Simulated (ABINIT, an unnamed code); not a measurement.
# Quasiparticle gap of Ca2H6Ru (Fm-3m) in ABINIT, part 3 of 3

Wanted: ground state, empty states, screening and self-energy for Ca2H6Ru (Fm-3m).

ABINIT 10.8.3; LDA and many-body steps on it, plane waves. Known limits of the many-body steps: not at the basis limit; no spin polarisation; d states lean on the start; no spin-orbit coupling; coarse k mesh.

So far. Step 4 (Empty states on the mesh, 2×2×2 mesh, 188 bands): On this mesh the gap is 2.299 eV. Step 5 (Screening, 2×2×2 mesh, 172 bands, screening to 176.9 eV): Local fields lower ε∞ by 17 %. On a Γ-centred mesh this coarse the value itself is usually too large, while a short band sum pulls it down.

## 6. Self-energy, 2×2×2 mesh, 172 bands, screening to 176.9 eV

The self-energy is evaluated for the states that the input lists, and the levels follow from it, in one-shot runs by the linearised quasiparticle equation.

This step: G0W0 on LDA, plane waves, norm-conserving pseudopotentials.

Input file run.abi:

```
acell 3*1.0 Angstrom
rprim 
  -0.000000000000 3.596686060000 3.596686060000
  3.596686060000 -0.000000000000 3.596686060000
  3.596686060000 3.596686060000 -0.000000000000
ntypat 3
znucl 20 1 44
natom 9
typat 1 1 2 2 2 2 2 2 3
xred 
  0.750000000000 0.750000000000 0.750000000000
  0.250000000000 0.250000000000 0.250000000000
  0.762900690000 0.762900690000 0.237099310000
  0.237099310000 0.762900690000 0.237099310000
  0.762900690000 0.237099310000 0.237099310000
  0.237099310000 0.237099310000 0.762900690000
  0.762900690000 0.237099310000 0.762900690000
  0.237099310000 0.762900690000 0.762900690000
  0.000000000000 0.000000000000 0.000000000000
pp_dirpath "pseudos"
pseudos "Ca.upf, H.upf, Ru.upf"
ecut 40
ngkpt 2 2 2
nshiftk 1
shiftk 0 0 0
kptopt 1
chksymbreak 0
istwfk *1
occopt 1
irdwfk 1
optdriver 4
nband 172
gwcalctyp 0
ecutsigx 40
symsigma 1
nkptgw 2
kptgw 
  0.5000000000 0.5000000000 0.0000000000
  0.0000000000 0.0000000000 0.0000000000
bdgw 
  20 23
  19 23
ecuteps 6.5
irdscr 1
ppmodel 1
indata_prefix "in"
outdata_prefix "out"
tmpdata_prefix "tmp"
```

Command:

```sh
$ OMP_NUM_THREADS=1 mpirun -n 4 abinit run.abi > log
```

Numbers of over 12 decimals in the logs are rounded to 6 here.

The log of the run:

```text
.Version 10.8.3 of ABINIT. v10.8.2 released Aug 2026.

 Symmetries : space group Fm -3 m (#225); Bravais cF (face-center cubic)
[... echo of the input left out ...]
== DATASET  1 ==================================================================
-   mpi_nproc: 4, omp_nthreads: 1 (-1 if OMP is not activated)

--- !DatasetInfo
iteration_state: {dtset: 1, }
dimensions: {natom: 9, nkpt: 3, mband: 172, nsppol: 1, nspinor: 1, nspden: 1, mpw: 7640, }
cutoff_energies: {ecut:  40.0, pawecutdg:  -1.0, }
electrons: {nelect:   4.20000000E+01, charge:   0.00000000E+00, occopt:   1.00000000E+00, tsmear:   1.00000000E-02, }

 SIGMA: Calculation of the GW corrections

 Based on a program developped by R.W. Godby, V. Olevano, G. Onida, and L. Reining.
 Incorporated in ABINIT by V. Olevano, G.-M. Rignanese, and M. Torrent.
.Using double precision arithmetic ; gwpc =  8

[... cell and pseudopotentials left out ...]
--------------------------------------------------------------------------------

 ==== K-mesh for the wavefunctions ====
 Number of points in the irreducible wedge :     3
[... list of points left out ...]
 Together with 48 symmetry operations and time-reversal symmetry
 yields     8 points in the full Brillouin Zone.

 ==== Q-mesh for screening function ====
 Number of points in the irreducible wedge :     3
[... list of points left out ...]
 Together with 48 symmetry operations and time-reversal symmetry
 yields     8 points in the full Brillouin Zone.

 vcoul_init : cutoff-mode = AUXILIARY_FUNCTION
 q-points for optical limit:   1
     1)      0.000010    0.000020    0.000030
 setmesh: FFT mesh size selected  =    60x   60x   60
          total number of points  =       216000

 Number of electrons calculated from density =   42.0000; Expected =   42.0000
 average of density, n =  0.066883
 r_s =    1.5283
 omega_plasma =   24.9467 [eV]

 === KS Band Gaps ===
  >>>> For spin  1
   Minimum direct gap =   2.2995 [eV], located at k-point      :   0.5000  0.5000  0.0000
   Fundamental gap    =   2.2995 [eV], Top of valence bands at :   0.5000  0.5000  0.0000
                                       Bottom of conduction at :   0.5000  0.5000  0.0000
 SIGMA fundamental parameters:
 PLASMON POLE MODEL  1
 number of plane-waves for SigmaX                 7631
 number of plane-waves for SigmaC and W            531
 number of plane-waves for wavefunctions          7631
 number of bands                                   172
 number of independent spin polarizations            1
 number of spinorial components                      1
 number of k-points in IBZ                           3
 number of q-points in IBZ                           3
 number of symmetry operations                      48
 number of k-points in BZ                            8
 number of q-points in BZ                            8
 number of frequencies for dSigma/dE                 9
 frequency step for dSigma/dE [eV]                0.25
 number of omega for Sigma on real axis              0
 max omega for Sigma on real axis  [eV]           0.00
 zcut for avoiding poles [eV]                     0.10

 EPSILON^-1 parameters (SCR file):
 dimension of the eps^-1 matrix on file            531
 dimension of the eps^-1 matrix used               531
 number of plane-waves for wavefunctions          7631
 number of bands                                   172
 number of q-points in IBZ                           3
 number of frequencies                               2
 number of real frequencies                          1
 number of imag frequencies                          1

 matrix elements of self-energy operator (all in [eV])

 Perturbative Calculation

--- !SelfEnergy_ee
iteration_state: {dtset: 1, }
kpoint     : [   0.500,    0.500,    0.000, ]
spin       : 1
KS_gap     :    2.300
QP_gap     :    3.550
Delta_QP_KS:    1.250
data: !SigmaeeData |
     Band     E0 <VxcDFT>   SigX SigC(E0)      Z dSigC/dE  Sig(E)    E-E0       E
       20   4.296 -18.712 -21.911   3.414   0.774  -0.292 -18.545   0.167   4.462
       21   4.296 -18.712 -21.911   3.414   0.774  -0.292 -18.545   0.167   4.462
       22   6.595 -15.238 -10.103  -3.387   0.811  -0.234 -13.821   1.417   8.012
       23   7.882 -12.575  -6.177  -4.240   0.823  -0.215 -10.798   1.777   9.659

--- !SelfEnergy_ee
iteration_state: {dtset: 1, }
kpoint     : [   0.000,    0.000,    0.000, ]
spin       : 1
KS_gap     :    4.198
QP_gap     :    6.017
Delta_QP_KS:    1.819
data: !SigmaeeData |
     Band     E0 <VxcDFT>   SigX SigC(E0)      Z dSigC/dE  Sig(E)    E-E0       E
       19   4.169 -18.325 -21.631   3.408   0.774  -0.292 -18.247   0.078   4.247
       20   4.169 -18.325 -21.631   3.408   0.774  -0.292 -18.247   0.078   4.247
       21   4.169 -18.325 -21.631   3.408   0.774  -0.292 -18.247   0.078   4.247
       22   8.367 -15.564  -8.951  -4.260   0.806  -0.240 -13.667   1.897  10.264
       23   8.367 -15.564  -8.951  -4.260   0.806  -0.240 -13.667   1.897  10.264

== END DATASET(S) ==============================================================
================================================================================

 -outvars: echo values of variables after computation  --------
           etotal      0.0000000000E+00
            nband         172
             nkpt           3
          spgroup         225
 [... the other variables as echoed above ...]

 Calculation completed.
```

Numbers from this step:

```yaml
g0w0_gap_on_the_points_computed: 3.550 eV
starting_gap_on_the_mesh: 2.299 eV
k_of_the_valence_top: 0.5, 0.5, 0
k_of_the_conduction_bottom: 0.5, 0.5, 0
z_at_the_valence_top: 0.774
z_at_the_conduction_bottom: 0.811
least_direct_g0w0_gap_on_the_computed_points: 3.550 eV
```

The gap on the mesh goes from 2.30 eV to 3.55 eV, a correction of +1.25 eV.

Limits: finite bands, cutoff and mesh; no spin polarisation; d states lean on the start; no spin-orbit coupling; coarse k mesh. v1 is the top filled band, c1 the lowest empty one. The levels before and after the correction (eV, zero at the valence-band top of each column):

```csv
,conduction bottom,valence top
Kohn-Sham,2.30,0.00
G0W0,3.55,0.00
```

```csv
,level,energy (eV)
Kohn-Sham,(0.5 0.5 0) v2-v1,0.000
Kohn-Sham,(0.5 0.5 0) c1,2.299
Kohn-Sham,(0.5 0.5 0) c2,3.586
G0W0,(0.5 0.5 0) v2-v1,0.000
G0W0,(0.5 0.5 0) c1,3.550
G0W0,(0.5 0.5 0) c2,5.197
```

## 8. What came out

```
LDA gap              : 2.29 eV, indirect (only 8 meV under the direct gap)
G0W0 gap on the mesh : 3.55 eV
GW settings          : 2×2×2 mesh, 172 bands, screening to 176.9 eV, Godby-Needs plasmon pole
known limits         : not at the basis limit; no spin polarisation; d states lean on the start; no spin-orbit coupling; coarse k mesh
```

In words: G0W0 moves the gap on the mesh from 2.30 eV to 3.55 eV (+1.25 eV), with Z of 0.77 and 0.81 at the edges. Local fields lower the RPA ε∞ on this mesh from 6.13 to 5.11; a Γ-centred mesh this coarse tends to raise both, most where the direct gap is narrow, while a short band sum lowers them. Only 2 of the mesh's irreducible points were corrected, so a valley elsewhere could overtake. Bands and cutoff are finite, so the gap is not at the basis limit. The miss can reach some tenths of an eV and take either sign; the mesh is an error of its own. In the G0W0 run levels were corrected at 2 k points alone, so a gap called «on the mesh» is the least over those, and an edge elsewhere would be missed. The 2×2×2 mesh is coarse for this cell, which bears on the long-range parts of exchange and screening. The runs have no spin polarisation. For a closed low-spin shell that is the natural state; where a d or f shell is open it is a constraint, and the gap is then not the crystal's own. With d states at the gap, one-shot GW leans hard on its start. The many-body steps are scalar-relativistic: spin-orbit coupling is not in them.

[Paths, hosts, dates, memory and timing lines, banners, echoed tables and standing remarks are left out of the program output.]

[Logs are printed without paths, hosts, clocks, repeated set-up lines and the standing remarks that a program may print on its own settings, such as how far it seeks lower states.]

[Runs of the session that timed out or met a known fault of the program may be left out.]

[Hosts, paths, dates, database ids (printed as entryN), source tags and the programs' standing remarks are cut or masked in the printed files.]

[G0W0 gaps are taken among the corrected bands and points alone; a level outside them can change the order at an edge.]

[Where the unnamed code stands beside ABINIT at settings called matched, ABINIT's density can come from a denser mesh and the files from another edition; pairs whose starting gaps differed by over 0.03 eV were left out, so agreement reads better than it is.]
